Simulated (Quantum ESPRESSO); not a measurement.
# Band extrema and thermoelectric coefficients of CdTe, part 3 of 4

Aim: where do the bands of CdTe have their extrema, how heavy are electrons and holes, and what Seebeck coefficient follows?

Quantum ESPRESSO 7.5; DFT LDA, scalar-relativistic, plane waves, GBRV ultrasoft pseudopotentials.

So far, gap on the ground-state mesh (eV): step 2 (a first look on a coarse mesh) 0.598; step 3 (ground state) 0.601.

The database entry behind the starting cell differs from later determinations by our own check (an axis about 1.1 % short against later determinations), so it need not match the best structure at ambient conditions.

### Step 4. Bands over the whole zone

A mesh of 18×18×18 points at fixed density shows where the extrema lie and feeds the interpolation.

The input, nscf.in:

```
&CONTROL
  verbosity = 'high'
  calculation = 'nscf'
  prefix      = 'x'
  outdir      = './tmp'
  pseudo_dir  = './pseudo'
/
&SYSTEM
  nbnd = 17
  ibrav       = 0
  nat         = 2
  ntyp        = 2
  ecutwfc     = 40.0
  ecutrho     = 240.0
  occupations = 'fixed'
/
&ELECTRONS
  diago_full_acc = .true.
  diago_thr_init = 1.0d-9
  conv_thr         = 1.0d-12
  mixing_beta      = 0.7
  electron_maxstep = 100
/
ATOMIC_SPECIES
 Cd    112.4140  Cd.upf
 Te    127.6000  Te.upf
CELL_PARAMETERS angstrom
     0.000000000    3.205000000    3.205000000
     3.205000000    0.000000000    3.205000000
     3.205000000    3.205000000    0.000000000
ATOMIC_POSITIONS crystal
 Cd     0.000000000   0.000000000   0.000000000
 Te     0.250000000   0.250000000   0.250000000
K_POINTS automatic
 18 18 18 0 0 0
```

Run with:

```bash
> OMP_NUM_THREADS=1 mpirun -n 4 pw.x -nk 4 -in nscf.in > nscf.out
```

What it wrote:

```text
[banner, memory and clock lines left out]
Program PWSCF v.7.5

     Atomic positions and unit cell read from directory:
     ./tmp/x.save/

     Message from routine setup:
     using ibrav=0 with symmetry is DISCOURAGED, use correct ibrav instead

     G-vector sticks info

     bravais-lattice index     =            0
     lattice parameter (alat)  =       8.5653  a.u.
     unit-cell volume          =     444.3352 (a.u.)^3
     number of atoms/cell      =            2
     number of atomic types    =            2
     number of electrons       =        18.00
     number of Kohn-Sham states=           17
     kinetic-energy cutoff     =      40.0000  Ry
     charge density cutoff     =     240.0000  Ry
     Exchange-correlation= SLA  PZ   NOGX NOGC
                           (   1   1   0   0   0   0   0)

     celldm(1)=   8.565287  celldm(2)=   0.000000  celldm(3)=   0.000000
     celldm(4)=   0.000000  celldm(5)=   0.000000  celldm(6)=   0.000000

     crystal axes: (cart. coord. in units of alat)
               a(1) = (   0.000000   0.707107   0.707107 )
               a(2) = (   0.707107   0.000000   0.707107 )
               a(3) = (   0.707107   0.707107   0.000000 )

     reciprocal axes: (cart. coord. in units 2 pi/alat)
               b(1) = ( -0.707107  0.707107  0.707107 )
               b(2) = (  0.707107 -0.707107  0.707107 )
               b(3) = (  0.707107  0.707107 -0.707107 )

     PseudoPot. # 1 for Cd read from file:
     ./pseudo/Cd.upf
     Pseudo is Ultrasoft + core correction, Zval = 12.0
     Using radial grid of  889 points,  6 beta functions with:
                l(1) =   0
                l(2) =   0
                l(3) =   1
                l(4) =   1
                l(5) =   2
                l(6) =   2
     Q(r) pseudized with  6 coefficients,  rinner =    1.000   1.000   1.000
                                                       1.000   1.000

     PseudoPot. # 2 for Te read from file:
     ./pseudo/Te.upf
     Pseudo is Ultrasoft + core correction, Zval =  6.0
     Using radial grid of  891 points,  5 beta functions with:
                l(1) =   0
                l(2) =   0
                l(3) =   1
                l(4) =   1
                l(5) =   2
     Q(r) pseudized with  6 coefficients,  rinner =    1.800   1.800   1.800
                                                       1.800   1.800

     atomic species   valence    mass     pseudopotential
     Cd               12.00   112.41400     Cd( 1.00)
     Te                6.00   127.60000     Te( 1.00)

     24 Sym. Ops. (no inversion) found

   Cartesian axes

     site n.     atom                  positions (alat units)
         1        Cd     tau(   1) = (   0.0000000   0.0000000   0.0000000  )
         2        Te     tau(   2) = (   0.3535534   0.3535534   0.3535534  )

   Crystallographic axes

     site n.     atom                  positions (cryst. coord.)
         1        Cd     tau(   1) = (  0.0000000  0.0000000  0.0000000  )
         2        Te     tau(   2) = (  0.2500000  0.2500000  0.2500000  )

     number of k points=   195
                       cart. coord. in units 2pi/alat
        k(    1) = (   0.0000000   0.0000000   0.0000000), wk =   0.0003429
        k(    2) = (   0.0392837   0.0392837  -0.0392837), wk =   0.0027435
        k(    3) = (   0.0785674   0.0785674  -0.0785674), wk =   0.0027435
        k(    4) = (   0.1178511   0.1178511  -0.1178511), wk =   0.0027435
        k(    5) = (   0.1571348   0.1571348  -0.1571348), wk =   0.0027435
        k(    6) = (   0.1964186   0.1964186  -0.1964186), wk =   0.0027435
        [...]

                       cryst. coord.
        k(    1) = (   0.0000000   0.0000000   0.0000000), wk =   0.0003429
        k(    2) = (  -0.0000000  -0.0000000   0.0555556), wk =   0.0027435
        k(    3) = (  -0.0000000  -0.0000000   0.1111111), wk =   0.0027435
        k(    4) = (   0.0000000   0.0000000   0.1666667), wk =   0.0027435
        k(    5) = (  -0.0000000  -0.0000000   0.2222222), wk =   0.0027435
        k(    6) = (  -0.0000000  -0.0000000   0.2777778), wk =   0.0027435
        [...]

     Dense  grid:    27941 G-vectors     FFT dimensions: (  45,  45,  45)

     Smooth grid:    15089 G-vectors     FFT dimensions: (  36,  36,  36)

     Dynamical RAM for                 wfc:       0.49 MB

     Dynamical RAM for     wfc (w. buffer):       0.49 MB

     Dynamical RAM for           str. fact:       0.85 MB

     Dynamical RAM for           local pot:       0.00 MB

     Dynamical RAM for          nlocal pot:       0.90 MB

     Dynamical RAM for                qrad:       2.49 MB

     Dynamical RAM for          rho,v,vnew:       3.36 MB

     Dynamical RAM for           G-vectors:       1.71 MB

     Dynamical RAM for          h,s,v(r/c):       0.05 MB

     Dynamical RAM for          <psi|beta>:       0.01 MB

     Dynamical RAM for                 psi:       0.98 MB

     Dynamical RAM for                hpsi:       0.98 MB

     Dynamical RAM for                spsi:       0.98 MB

     Dynamical RAM for      wfcinit/wfcrot:       0.99 MB

     Dynamical RAM for           addusdens:      20.25 MB

     The potential is recalculated from file :
     ./tmp/x.save/charge-density

     negative rho (up, down):  2.137E-02 0.000E+00
     Starting wfcs are   13 randomized atomic wfcs +    4 random wfcs

     Band Structure Calculation
     Davidson diagonalization with overlap

     Computing kpt #:     1  of    49 on this pool

     Computing kpt #:     2  of    49 on this pool

     Computing kpt #:     3  of    49 on this pool

     Computing kpt #:     4  of    49 on this pool

     Computing kpt #:     5  of    49 on this pool

     Computing kpt #:     6  of    49 on this pool

     Computing kpt #:     7  of    49 on this pool

     Computing kpt #:     8  of    49 on this pool

     Computing kpt #:     9  of    49 on this pool

     Computing kpt #:    10  of    49 on this pool

     Computing kpt #:    11  of    49 on this pool

     Computing kpt #:    12  of    49 on this pool

     Computing kpt #:    13  of    49 on this pool

     Computing kpt #:    14  of    49 on this pool

     Computing kpt #:    15  of    49 on this pool

     Computing kpt #:    16  of    49 on this pool

[...]
Computing kpt #:    42  of    49 on this pool

     Computing kpt #:    43  of    49 on this pool

     Computing kpt #:    44  of    49 on this pool

     Computing kpt #:    45  of    49 on this pool

     Computing kpt #:    46  of    49 on this pool

     Computing kpt #:    47  of    49 on this pool

     Computing kpt #:    48  of    49 on this pool

     Computing kpt #:    49  of    49 on this pool

     ethr =  1.00E-09,  avg # of iterations = 50.4

     End of band structure calculation

          k = 0.0000 0.0000 0.0000 (  1917 PWs)   bands (ev):

    -6.2524  -3.1147  -3.1147  -3.1147  -2.8239  -2.8239   5.2404   5.2404
     5.2404   5.8411   9.6838   9.6838   9.6838  12.7109  14.7735  14.7735
    15.4643

          k = 0.0393 0.0393-0.0393 (  1892 PWs)   bands (ev):

    -6.2391  -3.1120  -3.1120  -3.1060  -2.8240  -2.8240   4.7855   5.2078
     5.2078   6.2250   9.6552   9.7347   9.7347  12.9052  14.4566  14.4566
    15.2948

          k = 0.0786 0.0786-0.0786 (  1901 PWs)   bands (ev):

    -6.2007  -3.1045  -3.1045  -3.0792  -2.8244  -2.8244   4.0934   5.1174
     5.1174   6.6855   9.6538   9.8720   9.8720  13.3717  14.0507  14.0507
    15.0152

          k = 0.1179 0.1179-0.1179 (  1901 PWs)   bands (ev):

    -6.1415  -3.0935  -3.0935  -3.0313  -2.8246  -2.8246   3.3768   4.9883
     4.9883   6.9760   9.8259  10.0526  10.0526  13.7150  13.7769  13.7769
    15.0927

     [... levels at further points cut ...]
          k =-0.7071 0.3143-0.0000 (  1892 PWs)   bands (ev):

    -5.6684  -2.9742  -2.9697  -2.8598  -2.8164  -2.2219   0.7839   2.7552
     2.8446   9.3812   9.5824  10.9486  11.4980  15.0235  16.6047  16.7020
    16.9498

     highest occupied, lowest unoccupied level (ev):     5.2404    5.8411

     XML data file, pseudopotentials, collected wavefunctions
```

Elapsed: 30 s, on 4 MPI ranks of Arm Neoverse V2, shared host; peak memory 0.08 GiB.

Numbers from this step:

```yaml
gap_on_the_band_mesh: 0.6007 eV
```

### Step 5. Bands along a path

Eigenvalues along a path through the zone show the dispersion between the points of the mesh.

A path through the symmetry points, for the eye.

bands.in, as its differences from nscf.in of step 4:

```diff
@@ -2,3 +2,3 @@
   verbosity = 'high'
-  calculation = 'nscf'
+  calculation = 'bands'
   prefix      = 'x'
@@ -33,3 +33,12 @@
  Te     0.250000000   0.250000000   0.250000000
-K_POINTS automatic
- 18 18 18 0 0 0
+K_POINTS crystal
+ 50
+   0.000000000  0.000000000  0.000000000 1
+  -0.062500000 -0.062500000  0.000000000 1
+  -0.125000000 -0.125000000  0.000000000 1
+  -0.187500000 -0.187500000  0.000000000 1
+  -0.250000000 -0.250000000  0.000000000 1
+  -0.312500000 -0.312500000  0.000000000 1
+  -0.375000000 -0.375000000  0.000000000 1
+  -0.437500000 -0.437500000  0.000000000 1
+      [... 42 more points cut here ...]
```

Run with:

```bash
> OMP_NUM_THREADS=1 mpirun -n 4 pw.x -nk 4 -in bands.in > bands.out
```

What it wrote:

```text
[banner, memory and clock lines left out]
Program PWSCF v.7.5

     Atomic positions and unit cell read from directory:
     ./tmp/x.save/

     Message from routine setup:
     using ibrav=0 with symmetry is DISCOURAGED, use correct ibrav instead

     G-vector sticks info

     bravais-lattice index     =            0
     lattice parameter (alat)  =       8.5653  a.u.
     unit-cell volume          =     444.3352 (a.u.)^3
     number of atoms/cell      =            2
     number of atomic types    =            2
     number of electrons       =        18.00
     number of Kohn-Sham states=           17
     kinetic-energy cutoff     =      40.0000  Ry
     charge density cutoff     =     240.0000  Ry
     Exchange-correlation= SLA  PZ   NOGX NOGC
                           (   1   1   0   0   0   0   0)

     celldm(1)=   8.565287  celldm(2)=   0.000000  celldm(3)=   0.000000
     celldm(4)=   0.000000  celldm(5)=   0.000000  celldm(6)=   0.000000

     crystal axes: (cart. coord. in units of alat)
               a(1) = (   0.000000   0.707107   0.707107 )
               a(2) = (   0.707107   0.000000   0.707107 )
               a(3) = (   0.707107   0.707107   0.000000 )

     reciprocal axes: (cart. coord. in units 2 pi/alat)
               b(1) = ( -0.707107  0.707107  0.707107 )
               b(2) = (  0.707107 -0.707107  0.707107 )
               b(3) = (  0.707107  0.707107 -0.707107 )

     PseudoPot. # 1 for Cd read from file:
     ./pseudo/Cd.upf
     Pseudo is Ultrasoft + core correction, Zval = 12.0
     Using radial grid of  889 points,  6 beta functions with:
                l(1) =   0
                l(2) =   0
                l(3) =   1
                l(4) =   1
                l(5) =   2
                l(6) =   2
     Q(r) pseudized with  6 coefficients,  rinner =    1.000   1.000   1.000
                                                       1.000   1.000

     PseudoPot. # 2 for Te read from file:
     ./pseudo/Te.upf
     Pseudo is Ultrasoft + core correction, Zval =  6.0
     Using radial grid of  891 points,  5 beta functions with:
                l(1) =   0
                l(2) =   0
                l(3) =   1
                l(4) =   1
                l(5) =   2
     Q(r) pseudized with  6 coefficients,  rinner =    1.800   1.800   1.800
                                                       1.800   1.800

     atomic species   valence    mass     pseudopotential
     Cd               12.00   112.41400     Cd( 1.00)
     Te                6.00   127.60000     Te( 1.00)

     24 Sym. Ops. (no inversion) found

   Cartesian axes

     site n.     atom                  positions (alat units)
         1        Cd     tau(   1) = (   0.0000000   0.0000000   0.0000000  )
         2        Te     tau(   2) = (   0.3535534   0.3535534   0.3535534  )

   Crystallographic axes

     site n.     atom                  positions (cryst. coord.)
         1        Cd     tau(   1) = (  0.0000000  0.0000000  0.0000000  )
         2        Te     tau(   2) = (  0.2500000  0.2500000  0.2500000  )

     number of k points=    50
                       cart. coord. in units 2pi/alat
        k(    1) = (   0.0000000   0.0000000   0.0000000), wk =   0.0400000
        k(    2) = (   0.0000000   0.0000000  -0.0883883), wk =   0.0400000
        k(    3) = (   0.0000000   0.0000000  -0.1767767), wk =   0.0400000
        k(    4) = (  -0.0000000   0.0000000  -0.2651650), wk =   0.0400000
        k(    5) = (   0.0000000   0.0000000  -0.3535534), wk =   0.0400000
        k(    6) = (   0.0000000  -0.0000000  -0.4419417), wk =   0.0400000
        [...]

                       cryst. coord.
        k(    1) = (   0.0000000   0.0000000   0.0000000), wk =   0.0400000
        k(    2) = (  -0.0625000  -0.0625000   0.0000000), wk =   0.0400000
        k(    3) = (  -0.1250000  -0.1250000   0.0000000), wk =   0.0400000
        k(    4) = (  -0.1875000  -0.1875000   0.0000000), wk =   0.0400000
        k(    5) = (  -0.2500000  -0.2500000   0.0000000), wk =   0.0400000
        k(    6) = (  -0.3125000  -0.3125000   0.0000000), wk =   0.0400000
        [...]

     Dense  grid:    27941 G-vectors     FFT dimensions: (  45,  45,  45)

     Smooth grid:    15089 G-vectors     FFT dimensions: (  36,  36,  36)

     Dynamical RAM for                 wfc:       0.49 MB

     Dynamical RAM for     wfc (w. buffer):       0.49 MB

     Dynamical RAM for           str. fact:       0.85 MB

     Dynamical RAM for           local pot:       0.00 MB

     Dynamical RAM for          nlocal pot:       0.90 MB

     Dynamical RAM for                qrad:       2.49 MB

     Dynamical RAM for          rho,v,vnew:       3.36 MB

     Dynamical RAM for           G-vectors:       1.71 MB

     Dynamical RAM for          h,s,v(r/c):       0.05 MB

     Dynamical RAM for          <psi|beta>:       0.01 MB

     Dynamical RAM for                 psi:       0.98 MB

     Dynamical RAM for                hpsi:       0.98 MB

     Dynamical RAM for                spsi:       0.98 MB

     Dynamical RAM for      wfcinit/wfcrot:       0.99 MB

     Dynamical RAM for           addusdens:      20.25 MB

     The potential is recalculated from file :
     ./tmp/x.save/charge-density

     negative rho (up, down):  2.137E-02 0.000E+00
     Starting wfcs are   13 randomized atomic wfcs +    4 random wfcs

     Band Structure Calculation
     Davidson diagonalization with overlap

     Computing kpt #:     1  of    13 on this pool

     Computing kpt #:     2  of    13 on this pool

     Computing kpt #:     3  of    13 on this pool

     Computing kpt #:     4  of    13 on this pool

     Computing kpt #:     5  of    13 on this pool

     Computing kpt #:     6  of    13 on this pool

     Computing kpt #:     7  of    13 on this pool

     Computing kpt #:     8  of    13 on this pool

     Computing kpt #:     9  of    13 on this pool

     Computing kpt #:    10  of    13 on this pool

     Computing kpt #:    11  of    13 on this pool

     Computing kpt #:    12  of    13 on this pool

     Computing kpt #:    13  of    13 on this pool

     ethr =  1.00E-09,  avg # of iterations = 53.8

     End of band structure calculation

          k = 0.0000 0.0000 0.0000 (  1917 PWs)   bands (ev):

    -6.2524  -3.1147  -3.1147  -3.1147  -2.8239  -2.8239   5.2404   5.2404
     5.2404   5.8411   9.6838   9.6838   9.6838  12.7109  14.7735  14.7735
    15.4643

          k = 0.0000 0.0000-0.0884 (  1901 PWs)   bands (ev):

    -6.2300  -3.1083  -3.1083  -3.1039  -2.8261  -2.8223   4.6620   5.1238
     5.1238   6.4317   9.4786   9.8498   9.8498  13.0253  13.9475  14.8080
    15.5781

          k = 0.0000 0.0000-0.1768 (  1900 PWs)   bands (ev):

    -6.1662  -3.0899  -3.0899  -3.0706  -2.8316  -2.8176   3.8895   4.8252
     4.8252   7.2141   9.0403  10.2973  10.2973  12.8847  13.8870  14.9107
    15.9186

          k =-0.0000 0.0000-0.2652 (  1916 PWs)   bands (ev):

    -6.0701  -3.0616  -3.0616  -3.0141  -2.8340  -2.8108   3.1359   4.4425
     4.4425   7.8711   8.5939  10.9311  10.9311  12.1830  14.9218  15.0787
    16.4817

     [... levels at further points cut ...]
          k = 0.0000 0.0000-0.7071 (  1868 PWs)   bands (ev):

    -5.6667  -2.9490  -2.9272  -2.9272  -2.7813  -2.3191   0.6741   3.2218
     3.2218   7.5897   7.7414  14.0394  14.4962  14.4962  16.1887  17.0365
    17.0365

     XML data file, pseudopotentials, collected wavefunctions
```

Run time: 8.5 s. Hardware: 4 MPI ranks; peak memory 0.08 GiB; 34 s of CPU time.

The electronic bands at the labelled points (eV, zero at the Fermi or highest occupied level of the dense run; v1 is the highest filled band, c1 the lowest empty one):

```tsv
point	v3	v2	v1	c1	c2	c3	c4
Γ	0.00	0.00	0.00	0.60	4.44	4.44	4.44
halfway	-2.82	-1.19	-1.19	2.82	3.14	6.44	6.44
X	-4.57	-2.02	-2.02	2.35	2.50	8.80	9.26
halfway	-4.54	-2.33	-1.93	2.49	3.08	8.07	8.54
U	-4.47	-2.77	-1.68	2.71	4.42	7.28	7.47
jump to K	-4.47	-2.77	-1.68	2.71	4.42	7.28	7.47
halfway	-3.20	-1.64	-0.49	2.75	4.74	5.22	5.30
Γ	0.00	0.00	0.00	0.60	4.44	4.44	4.44
halfway	-2.90	-0.47	-0.47	1.84	5.04	5.04	5.25
L	-4.71	-0.85	-0.85	1.64	5.07	5.07	6.95
halfway	-4.51	-2.24	-1.38	3.15	4.42	5.91	7.16
W	-4.45	-2.50	-2.41	4.23	4.54	5.49	6.15
halfway	-4.51	-2.27	-2.23	3.10	3.19	7.46	7.50
X	-4.57	-2.02	-2.02	2.35	2.50	8.80	9.26
```

The electronic bands as a text plot (rows in eV, shown from -4.7 to 4.4 only):

```
    4.3 |++              ++      ++++++++++           ++ +++
    3.9 |  ++                                           +   +
    3.5 |    +          +                              +
    3.1 |     ++++     +    ++++                      +      +
    2.7 |    ++++++++ + ++++    +                    +        +++
    2.3 |         ++++++         ++                 +           +
    2.0 |  ++                      ++      ++++   ++
    1.6 |                                ++    +++
    1.2 | +                          +  +
    0.8 |
    0.4 |+                            ++
    0.1 |**                        ******
   -0.3 |  **                   *****    ****
   -0.7 | *  *                **     *  *    *******
   -1.1 |     **            **   **               ****
   -1.5 |  **   **         *    *  **    **         * **
   -1.9 |         *********                          *  *       *
   -2.2 |    *        **      **           *          *  *******
   -2.6 |               *** **   **                    ******
   -3.0 |     **           *                *
   -3.4 |       **              *
   -3.8 |                     **             **
   -4.1 |         *         **                 *
   -4.5 |          *********                    *****************
         Γ           X  U|K            Γ         L        W     X
```

The path shows a direct gap of 0.60 eV (valence top at Γ, conduction bottom at Γ).

[end of part 3 of 4]

[Launcher and loader lines and one remark on files are left out of these logs.]

[Logs are printed without paths, hosts, clocks, repeated set-up lines and the standing remarks that a program may print on its own settings, such as how far it seeks lower states.]

[Hosts, paths, dates, database ids (printed as entryN), source tags and the programs' standing remarks are cut or masked in the printed files.]
